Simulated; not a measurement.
# HfSi2: spectral function in the small cell's zone, part 2 of 2

Wanted: the spectral function A(k,E) of HfSi2 along the parent's path.

DFT, PBE, plane-wave PAW, default files, scalar-relativistic (the session's first sound run).

So far. Step 2 (Effective bands): The DOS rests on a finite mesh, so a small value at the Fermi level is uncertain. At the Fermi level the DOS is 1.19 states/eV a cell, and on the broadened curves Hf 5d holds 54 % of the total there.

### Step 3. With spin–orbit coupling

This step: DFT, PBE, plane-wave PAW, default files, with spin-orbit coupling.

Spin–orbit coupling splits and shifts levels of heavy atoms, so the bands are solved again with spinors.

File input.yaml:

```yaml
crystal:
  lattice:
    - [1.836, -7.285, 0.0]
    - [1.836, 7.285, 0.0]
    - [0.0, 0.0, 3.641]
  atoms:
    - { symbol: Hf, position: [0.106, 0.894, 0.25] }
    - { symbol: Hf, position: [0.894, 0.106, 0.75] }
    - { symbol: Si, position: [0.75, 0.25, 0.25] }
    - { symbol: Si, position: [0.25, 0.75, 0.75] }
    - { symbol: Si, position: [0.441, 0.559, 0.25] }
    - { symbol: Si, position: [0.559, 0.441, 0.75] }
kpoints:
  mp_grid: { grid: [10, 10, 10] }
scf:
  occupations: { method: fermi_dirac, width: 0.05 }
  n_extra_bands: 20
hamiltonian:
  xc: pbe
  pseudopotentials: { kind: paw_fr }
output:
  forces: true
  stress: true
  eigenstates:
    kpoints:
      - [0.0, 0.0, 0.0]
      - [-0.125, 0.125, 0.0]
      - [-0.25, 0.25, 0.0]
      - [-0.375, 0.375, 0.0]
      - [-0.5, 0.5, 0.0]
      - [0.375, -0.375, 0.0]
      # [... 43 more points ...]
      - [-0.473228, -0.473228, 0.5]
      - [0.5, -0.5, 0.5]
    e_range: [-9.0, 4.0]
    unfold: { supercell_matrix: [[2, -1, 0], [-1, 2, 0], [0, 0, 1]] }
magnetization:
  noncollinear: true
  spin_orbit: true
```

Started as:

```sh
> dft run input.yaml --threads 2 --pin off --max-ram 6144MiB --backend cpu --events-out ev --progress --plain --runs-dir out
```

The job ended after 4.5 min (2 threads of Arm Neoverse V1, shared host; peak memory 2.2 GiB).

This step gave:

- free energy: -34026.5618 eV
- energy at zero smearing: -34026.5562 eV
- smearing term TS: 0.01133 eV
- Fermi energy: 15.65 eV
- pressure: 0.9441 GPa

A(k,E), total over k along the path and E. Zero: Fermi level.

Ten even steps from '_' (0.02 eV⁻¹) to '@' (4.60 eV⁻¹), each cell a mean:
```
--::::..::--::--..::..::....::----::----..==..::--::--..::::
++****++==++**------::::::....====..--------____..__::::..__
****==##**++++::....==--::::==**--::--==++..____--....==..__
::------++++++==....::--::::::--====....______....--..__::__
____..__....--++====....--......::++==--..__..__________....
::....::..::..::##++::::..::......::::++++--..____________==
______________..::::--..__________..--====..______________..
______________..__........________..::....--______________..
__..::..__..::______....::::..__....______--::____________..
==--::==--==--::..____..::::--====..........==--..______..::
========**==--==--..____::##**==--::::........--++++==::==++
--==++****--::::::--==++##======::..______..::..::--##%%%%**
--::..::----::__..::--::::____....__________::..--**##@@%%++
..______......______..::______..::__________..--==::::######
__________::__::______..________....__________..____--......
__________..----..__..____________________......__..::______
____________..::==--::..__________::____________..--________
________________--==::..____________..__________....________
____________..::--::________________..______________________
__________..--::__..________________..__________::..________
__________::________________________..________..::::________
________::__________..________________..______..::..--______
```
Columns: k along the path (Å⁻¹) from 0 to 5.58 (not evenly spaced); rows upwards: E (eV) from -8.7 to 3.02.

Peaks of A(k,E) at the labelled points: for each region the eleven nearest the zero at most, each over 6 % of that point's highest, and the highest may be left out; weight and spread sum the levels within three half widths or 0.3 eV, so near peaks share levels. Peaks of the spectral function, the first 40 of 63 rows:

```csv
point,weight on,E (eV),A (1/eV),weight near the peak,rms spread of levels (eV)
Γ,total,-3.8,2.587,1.149,0
Γ,total,-3.04,2.172,1.26,0.185
Γ,total,-2.26,4.53,2.521,0.154
Γ,total,0.16,1.685,0.741,0
Γ,total,1.08,1.513,0.698,0.104
Γ,total,1.9,3.837,2.971,0.188
Γ,total,2.18,3.246,4.047,0.301
Γ,total,2.54,3.243,2.347,0.178
Y,total,-5.4,3.211,1.486,0
Y,total,-3.64,2.627,1.44,0.181
Y,total,-3.18,1.247,0.901,0.158
Y,total,-2.86,1.757,1.7,0.275
Y,total,-2.46,2.184,1.402,0.195
Y,total,-1.94,3.08,1.655,0.132
Y,total,0.46,1.806,0.734,0
Y,total,1.24,4.331,2.728,0.149
Y,total,1.52,2.994,2.728,0.149
Y,total,2.16,4.822,2.742,0.099
Y,total,3,1.145,0.414,0
C_0,total,-5.72,2.907,2.31,0.217
C_0,total,-3.38,1.938,0.816,0
C_0,total,-2.76,2.349,1.425,0.128
C_0,total,-1.88,0.769,0.281,0
C_0,total,-0.3,1.384,1.219,0.183
C_0,total,0.18,4.233,2.965,0.124
C_0,total,0.3,4.269,3.662,0.225
C_0,total,0.7,2.183,2.006,0.175
C_0,total,2.04,2.211,1.758,0.206
C_0,total,2.44,2.181,1.758,0.206
SIGMA_0,total,-5.72,2.907,2.31,0.217
SIGMA_0,total,-3.38,1.938,0.816,0
SIGMA_0,total,-2.76,2.349,1.425,0.128
SIGMA_0,total,-1.88,0.769,0.281,0
SIGMA_0,total,-0.3,1.384,1.219,0.183
SIGMA_0,total,0.18,4.233,2.965,0.124
SIGMA_0,total,0.3,4.269,3.662,0.225
SIGMA_0,total,0.7,2.183,2.006,0.175
SIGMA_0,total,2.04,2.211,1.758,0.206
SIGMA_0,total,2.44,2.181,1.758,0.206
Z,total,-8.4,0.443,0.205,0
```

Levels are drawn here with a half width of 0.15 eV, so heights of A(k,E) don't compare between steps with other widths.

### Step 4. Other settings

This step: DFT, PBE, plane-wave PAW, default files, scalar-relativistic; changed: hamiltonian.hubbard = {"sites": [{"species": "Hf", "l": "d", "u_eff": 1.0}], "double_counting": "amf"}, scf.occupations.method = "cold", accuracy = "high".

Some settings are changed to see whether the read-outs move.

input.yaml, the sections that differ from step 3:

```yaml
scf:
  occupations: { method: cold, width: 0.05 }
  n_extra_bands: 10
hamiltonian:
  xc: pbe
  pseudopotentials: { kind: paw }
  hubbard: { sites: [{ species: Hf, l: d, u_eff: 1.0 }], double_counting: amf }
output:
  forces: true
  stress: true
  eigenstates:
    kpoints:
      - [0.0, 0.0, 0.0]
      - [-0.375, 0.375, 0.0]
      - [0.25, -0.25, 0.0]
      - [-0.125, 0.125, 0.0]
      - [0.5, -0.5, 0.0]
      - [-0.446456, -0.446456, 0.0]
      # [... 12 more points ...]
      - [-0.446456, -0.446456, 0.5]
      - [0.5, -0.5, 0.5]
    e_range: [-9.0, 4.0]
    unfold: { supercell_matrix: [[2, -1, 0], [-1, 2, 0], [0, 0, 1]] }
accuracy: high
# crystal, kpoints: as in step 3
# magnetization: removed
```

It took 44 s on 2 threads; peak memory 1.3 GiB.

Numbers from this step:

- free energy: -33989.2967 eV
- pressure: 1.138 GPa

A(k,E), total over k along the path and E. Zero: Fermi level.

Values in eV⁻¹, 12 rows by 16 columns, each cell a mean:
```
0.74 0.56 0.67 0.67 0.59 0.52 0.38 0.65 0.67 0.76 0.59 0.87 0.66 0.40 0.47 0.72
1.38 1.62 1.42 1.12 0.54 0.72 0.67 0.94 0.75 0.68 1.04 0.26 0.28 0.76 0.58 0.06
0.38 0.31 0.69 1.20 0.88 0.61 0.72 0.40 1.02 0.83 0.48 0.14 0.32 0.13 0.31 0.29
0.26 0.27 0.24 0.14 0.97 0.97 0.28 0.30 0.23 0.72 1.22 0.52 0.02 0.02 0.03 0.58
0.13 0.26 0.13 0.33 0.14 0.19 0.41 0.21 0.27 0.32 0.20 0.61 0.04 0.04 0.08 0.25
1.04 0.94 1.09 0.83 0.48 0.29 0.38 1.12 0.81 0.47 0.28 0.37 0.85 0.44 0.52 0.95
0.80 1.06 1.06 0.66 0.71 0.84 1.30 0.76 0.47 0.15 0.04 0.46 0.67 2.01 2.15 1.59
0.28 0.19 0.40 0.30 0.12 0.18 0.15 0.23 0.26 0.06 0.06 0.14 0.65 1.09 1.23 1.24
0.05 0.06 0.17 0.70 0.45 0.43 0.16 0.07 0.34 0.08 0.13 0.23 0.24 0.10 0.07 0.07
0.01 0.01 0.03 0.10 0.89 0.73 0.23 0.08 0.02 0.41 0.07 0.02 0.32 0.16 0.02 0.02
0.04 0.05 0.16 0.64 0.40 0.21 0.10 0.01 0.01 0.10 0.04 0.02 0.12 0.05 0.02 0.01
0.04 0.10 0.38 0.03 0.02 0.20 0.21 0.10 0.09 0.29 0.34 0.14 0.54 0.20 0.07 0.02
```
Columns: k along the path (Å⁻¹) from 0 to 5.58 (not evenly spaced); rows upwards: E (eV) from -8.7 to 3.25.

Peaks of A(k,E) at the labelled points: for each region the eleven nearest the zero at most, each over 6 % of that point's highest, and the highest may be left out; weight and spread sum the levels within three half widths or 0.3 eV, so near peaks share levels. Peaks of the spectral function, the first 40 of 70 rows:

```csv
point,weight on,E (eV),A (1/eV),weight near the peak,rms spread of levels (eV)
Γ,total,-3.76,1.872,0.575,0
Γ,total,-3.04,1.407,0.48,0.069
Γ,total,-2.58,0.97,0.248,0.049
Γ,total,-2.26,3.317,1.119,0.084
Γ,total,0.16,1.23,0.377,0
Γ,total,1.1,0.972,0.339,0.081
Γ,total,1.74,1.868,1.057,0.108
Γ,total,1.92,2.41,1.509,0.196
Γ,total,2.2,1.922,1.234,0.195
Γ,total,2.54,2.031,0.688,0.052
Y,total,-3.62,1.877,0.57,0
Y,total,-3.2,0.687,0.146,0
Y,total,-2.86,1.059,0.304,0.042
Y,total,-2.46,1.448,0.402,0
Y,total,-1.94,2.154,0.637,0
Y,total,-1.62,0.835,0.191,0
Y,total,0.48,1.279,0.371,0
Y,total,1.16,2.691,0.857,0.06
Y,total,1.5,2.06,0.621,0.058
Y,total,2.16,3.174,1.347,0.108
Y,total,3,0.744,0.206,0
C_0,total,-3.34,1.411,0.423,0
C_0,total,-2.78,1.566,0.702,0.125
C_0,total,-2.54,0.876,0.586,0.113
C_0,total,-1.84,0.494,0.138,0
C_0,total,-0.3,0.742,0.158,0
C_0,total,0.1,2.968,1.513,0.101
C_0,total,0.28,2.865,1.513,0.101
C_0,total,0.72,1.311,0.348,0
C_0,total,2.04,1.532,0.445,0
C_0,total,2.44,1.488,0.43,0
C_0,total,3.14,0.594,0.135,0
SIGMA_0,total,-3.34,1.411,0.423,0
SIGMA_0,total,-2.78,1.566,0.702,0.125
SIGMA_0,total,-2.54,0.876,0.586,0.113
SIGMA_0,total,-1.84,0.494,0.138,0
SIGMA_0,total,-0.3,0.742,0.158,0
SIGMA_0,total,0.1,2.968,1.513,0.101
SIGMA_0,total,0.28,2.865,1.513,0.101
SIGMA_0,total,0.72,1.311,0.348,0
```

Levels are drawn here with a half width of 0.1 eV, so heights of A(k,E) don't compare between steps with other widths.

### Step 5. What came out

- least gap of the main run, on its meshes and path: under 0.05 eV or none
- weight of the stored levels near the edges (6 eV each way at most) held by levels of under half a state: 53 %, in 9.3 levels a point
- strongest listed peak within 13 eV of the zero, at 1486.7 eV: 11.9 eV binding, mostly Hf 4f
- strongest listed peak within 13 eV of the zero, at 21.2 eV: 2.2 eV binding, mostly Hf 5d
- Hf 5d centre of the filled part: -3.59 eV (3.5 states an atom)

In HfSi2, 20 % of the unfolded weight of the stored levels near the edges (6 eV each way at most) lies in levels of weight 0.8 or more, which follow one band of the small cell, and 53 % in levels under 0.5; close or degenerate levels can share a band's weight without a visible splitting, and the cell has no clear gap on its mesh. At 21.2 eV the valence spectrum has its highest listed peak within 10.5 eV at 2.2 eV (Hf 5d). At 1486.7 eV the valence spectrum has its highest listed peak within 13 eV at 11.9 eV (Hf 4f). The shell named is the one with most of the intensity, cross sections included, not always the one with most states there. Semilocal functionals put filled localised shells such as Hf 4f too near the top of the filled states. The cell isn't relaxed at this level (forces up to 0.66 eV/Å). The small cell is a construct: the lattice that results if the sites told apart by the superstructure are taken as alike. No such crystal need exist. Point labels of the unfolded spectra are those of the small cell's ideal zone; band tables of other cells use their own zones, and a strained cell shifts the points a little. In an ordered cell, fractional weights come from the new period, which folds the small cell's bands onto each other and mixes them.

[Logs are printed without paths, hosts, clocks, repeated set-up lines and the standing remarks that a program may print on its own settings, such as how far it seeks lower states.]

[Hosts, paths, dates, database ids (printed as entryN), source tags and the programs' standing remarks are cut or masked in the printed files.]

[Maps of the electrostatic potential energy from the program leave out the sawtooth potential of an applied field or a dipole correction, so their vacuum need not be flat; work functions include it.]
